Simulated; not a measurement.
# One crystal, many levels of theory: SiS2 (layers cut from the bulk crystal), part 2 of 2

Wanted: a ladder of band gaps for SiS2 (layers cut from the bulk crystal), from density functionals to G0W0.

Density functionals, hybrids and G0W0, plane waves, PAW. Known limits of the many-body steps: finite bands, screening cutoff and k mesh; no spin-orbit coupling in G0W0; screening cutoff under 40 eV in some runs; crude mesh.

So far. Step 3 (HSE06 on the 2×2×1 mesh): Over mesh and listed points the gap is 4.384 eV, from k = (0.500, 0.350, 0.000) to k = (0.000, 0.450, 0.000). The least direct gap found is 4.588 eV, at k = (0.000, 0.450, 0.000). On the 2×2×1 mesh alone the same run gives 4.448 eV, so that mesh misses an edge of HSE06: 4.448 − 4.384 = +0.064 eV. HSE06 against PBE: 4.384 − 3.285 = +1.099 eV. The runs also differ in mesh (2×4×1 and 2×2×1), so how much of this comes from the functional alone is not known.

## Step 5: G0W0@PBE, 2×2×1 mesh, 910 empty bands, screening to 45 eV, PAW set soft_1 files

G0W0 replaces the xc potential by a self-energy built once from the orbitals of the start. Levels are corrected in the window of bands that the input names, at points of the mesh.

This step: G0W0 on PBE, plane waves, PAW; PAW set soft_1.

Input file input.yaml:

```yaml
crystal:
  lattice:
    - [7.6832864117, 0.0, 0.0]
    - [0.0, 5.8594174778, 0.0]
    - [0.0, 0.0, 29.5]
  atoms:
    - { symbol: S, position: [0.6381132461, 0.0111577225, 0.4465568586] }
    - { symbol: S, position: [0.8618867539, 0.5111577225, 0.4465568586] }
    - { symbol: S, position: [0.1117276746, 0.9868682751, 0.4538040916] }
    - { symbol: S, position: [0.3882723254, 0.4868682751, 0.4538040916] }
    - { symbol: Si, position: [0.864250612, 0.8502751784, 0.4741294159] }
    - { symbol: Si, position: [0.635749388, 0.3502751784, 0.4741294159] }
    - { symbol: Si, position: [0.364250612, 0.5209850416, 0.5258705841] }
    - { symbol: Si, position: [0.135749388, 0.0209850416, 0.5258705841] }
    - { symbol: S, position: [0.8882723254, 0.8843919449, 0.5461959084] }
    - { symbol: S, position: [0.6117276746, 0.3843919449, 0.5461959084] }
    - { symbol: S, position: [0.1381132461, 0.3601024975, 0.5534431414] }
    - { symbol: S, position: [0.3618867539, 0.8601024975, 0.5534431414] }
  periodic: [true, true, false]
kpoints:
  mp_grid: { grid: [2, 2, 1] }
hamiltonian:
  xc: pbe
  pseudopotentials: { kind: paw, paw: { folder: soft_1 } }
scf:
  occupations: { method: fixed }
  convergence: { dr2_threshold: 1.0e-10 }
gw:
  n_empty_bands: 910
  ecut_chi: 45.0
  qp_bands: [v4, c4]
  qp_kpoints: band_edges
  screening: { model: contour_deformation }
```

Started as:

```console
$ dft run input.yaml --threads 4 --pin off --max-ram 17510MiB --backend cpu --events-out ev --progress --plain --runs-dir out
```

Numbers of over 12 decimals in the logs are rounded to 6 here.

The program printed:

```text
[...]
Crystal: 12 atoms, lattice volume = 1328.078 Å³
Basis set: ecut = 420 eV, 25893 PW (Γ)
Bands: 44, of which v1, the nominal top of the filled ones, is band 32 counted from 1 (31 counted from 0)
Symmetry: 4 space group operations
[...]
k-points: 4
[...]
3    32     -6.5199   -17.9915     2.3083   -14.8204  0.7689    -7.3959    -7.3827  root *
     3    33     -2.4768    -8.6248    -3.3252   -13.3881  0.7926    -1.0021    -1.0385  root *
     3    34     -2.4768    -8.6248    -3.3252   -13.3881  0.7926    -1.0021    -1.0385  root *
     3    35     -2.3383    -8.1382    -3.5023   -13.0160  0.7928    -0.9300    -0.9629  root *
     3    36     -2.3383    -8.1382    -3.5023   -13.0160  0.7928    -0.9300    -0.9629  root *
[key lines of the parts left out:]
SCF converged after 11 iterations
Free energy (F): -9767.533089 eV
Fermi energy:    -6.519902 eV
```

Wall time 9.9 min (4 threads of Arm Neoverse V1, shared host); peak memory 12 GiB.

This step gave:

```
bands summed                                    : 942
plane waves in the screening matrix             : 923
G0W0 gap over the corrected points              : 5.436 eV
k of the valence top                            : -0.5, -0.5, 0
k of the conduction bottom                      : 0, -0.5, 0
starting gap on the mesh                        : 3.344 eV
Z at the valence top                            : 0.7689
Z at the conduction bottom                      : 0.8000
least direct G0W0 gap over the corrected points : 5.590 eV
```

Over all 4 irreducible mesh points the G0W0 gap is 5.436 eV, from k = (-0.500, -0.500, 0.000) to k = (0.000, -0.500, 0.000). The PBE gap of this run on the mesh is 3.344 eV. The two states that bound the G0W0 gap lie that far apart at the start, so the correction of the gap is 5.436 − 3.344 = +2.092 eV. The program's warnings for this run: eigensolver not converged.

## Step 6: The ladder

Each gap is the least one over the points named; times are wall times on shared hosts, not benchmarks. A G0W0 time includes the run's own self-consistent start. Runs with listed points see these and the mesh alone, so an edge that moves elsewhere is missed. Rows marked * are further runs, not shown as steps, whose inputs differ from the G0W0 step on the same start in the columns given; solver thresholds can differ too.

```csv
level,mesh,"files, cutoff","bands summed, screening",points,gap (eV),valence top,conduction bottom,least direct gap (eV),time
PBE,2×4×1,"soft_1 PAW, 420 eV",-,mesh and path,3.285,"(0.500, 0.350, 0.000)","(0.000, 0.450, 0.000)",3.478,30 s
HSE06,2×2×1,"soft_1 PAW, 420 eV",-,mesh and listed points,4.384,"(0.500, 0.350, 0.000)","(0.000, 0.450, 0.000)",4.588,7 min
PBE0,2×2×1,"soft_1 PAW, 420 eV",-,mesh and listed points,5.109,"(0.500, 0.350, 0.000)","(0.000, 0.450, 0.000)",5.325,7 min
G0W0@PBE*,2×2×1,"soft_1 PAW, 420 eV","181, 13.5 eV",all 4 irreducible mesh points,5.631,"(-0.500, -0.500, 0.000)","(0.000, -0.500, 0.000)",5.778,52 s
G0W0@PBE*,2×2×1,"soft_1 PAW, 420 eV","455, 27 eV",all 4 irreducible mesh points,5.446,"(-0.500, -0.500, 0.000)","(0.000, -0.500, 0.000)",5.599,2.6 min
G0W0@PBE,2×2×1,"soft_1 PAW, 420 eV","942, 45 eV",all 4 irreducible mesh points,5.436,"(-0.500, -0.500, 0.000)","(0.000, -0.500, 0.000)",5.590,9.9 min
G0W0@PBE*,4×4×1,"soft_1 PAW, 420 eV","455, 27 eV",all 9 irreducible mesh points,5.491,"(-0.500, 0.250, 0.000)","(0.000, -0.500, 0.000)",5.650,7.9 min
```

## Step 7: Results

```
PBE, over mesh and path                                         : 3.285 eV
HSE06, over mesh and listed points                              : 4.384 eV
PBE0, over mesh and listed points                               : 5.109 eV
G0W0@PBE (942 bands, 2×2×1), over all 4 irreducible mesh points : 5.436 eV
known limits                                                    : finite bands, screening cutoff and k mesh; no spin-orbit coupling in G0W0; screening cutoff under 40 eV in some runs; crude mesh
```

**Reading.** The rows run from 3.285 eV (PBE) to 5.631 eV (G0W0@PBE (181 bands, 2×2×1)). They differ in mesh, bands and screening cutoff of G0W0 and the points over which the gap was sought as well as in level, so only pairs that share these are like for like. PBE0 against HSE06: 5.109 − 4.384 = +0.725 eV, with the same mesh, files and cutoff, and both edges at the same k points. G0W0@PBE (942 bands, 2×2×1) moves the gap of its own start on the mesh by 5.436 − 3.344 = +2.092 eV, between the same two levels. Over mesh and path, PBE puts the valence top at k = (0.500, 0.350, 0.000) and conduction bottom at k = (0.000, 0.450, 0.000), where no G0W0 correction was computed. The G0W0 gap over the whole zone is therefore not known from this run; at its settings it can only be equal to or under the 5.436 eV found, and no correction is carried over from another point. For the start itself the gap is 3.285 eV over mesh and path and 3.344 eV on the mesh of the G0W0 run, in runs that differ in mesh (2×4×1 and 2×2×1). For G0W0@PBE: from 181 bands and 13.5 eV to 942 bands and 45 eV the gap moves by 5.436 − 5.631 = −0.195 eV (rung by rung 5.631, 5.446, 5.436 eV); bands and screening cutoff rise together, so their parts are not told apart. A line in one over the bands through the two highest rungs gives 5.436 + (5.436 − 5.446) × 455 / (942 − 455) = 5.427 eV, and through the pair below 5.446 + (5.446 − 5.631) × 181 / (455 − 181) = 5.324 eV. The two differ by 0.103 eV, not under the 0.030 eV asked, so the law does not hold well over these rungs and the limit is not known. With the 4×4×1 mesh in place of the 2×2×1 mesh and all else as in the G0W0@PBE row with 455 bands, the gap differs by 5.491 − 5.446 = +0.045 eV, and that of the start by 3.346 − 3.344 = +0.002 eV; an edge lies at another k point, so this need not be the shift of one pair of states. For G0W0@PBE (942 bands, 2×2×1): the program's warnings for this run: eigensolver not converged. The G0W0 runs are scalar-relativistic. G0W0 is shown with one set of atomic data (soft_1 PAW), so the error from the files is not known here. A screening cutoff under 40 eV is crude: G0W0@PBE with 181 bands at 13.5 eV and G0W0@PBE with 455 bands at 27 eV. The 2×2×1 mesh is crude for this cell: the images of its supercell lie only 12 Å apart. Failed or unusable runs of this series, left out of the table: PBE+SOC (4×4×1 mesh, soft_1 PAW files, 420 eV) reached its time limit after 6.8 min; G0W0@HSE06 (2×2×1 mesh, soft_1 PAW files, 420 eV, 423 empty bands) reached its time limit after 20 min.

[Paths, hosts, dates, memory and timing lines, banners, echoed tables and standing remarks are left out of the program output.]

[Logs are printed without paths, hosts, clocks, repeated set-up lines and the standing remarks that a program may print on its own settings, such as how far it seeks lower states.]

[Runs of the session that timed out or met a known fault of the program may be left out.]

[Cells called generated may have been cut or substituted from an entry of the Crystallography Open Database or the Materials Project.]

[Hosts, paths, dates, database ids (printed as entryN), source tags and the programs' standing remarks are cut or masked in the printed files.]
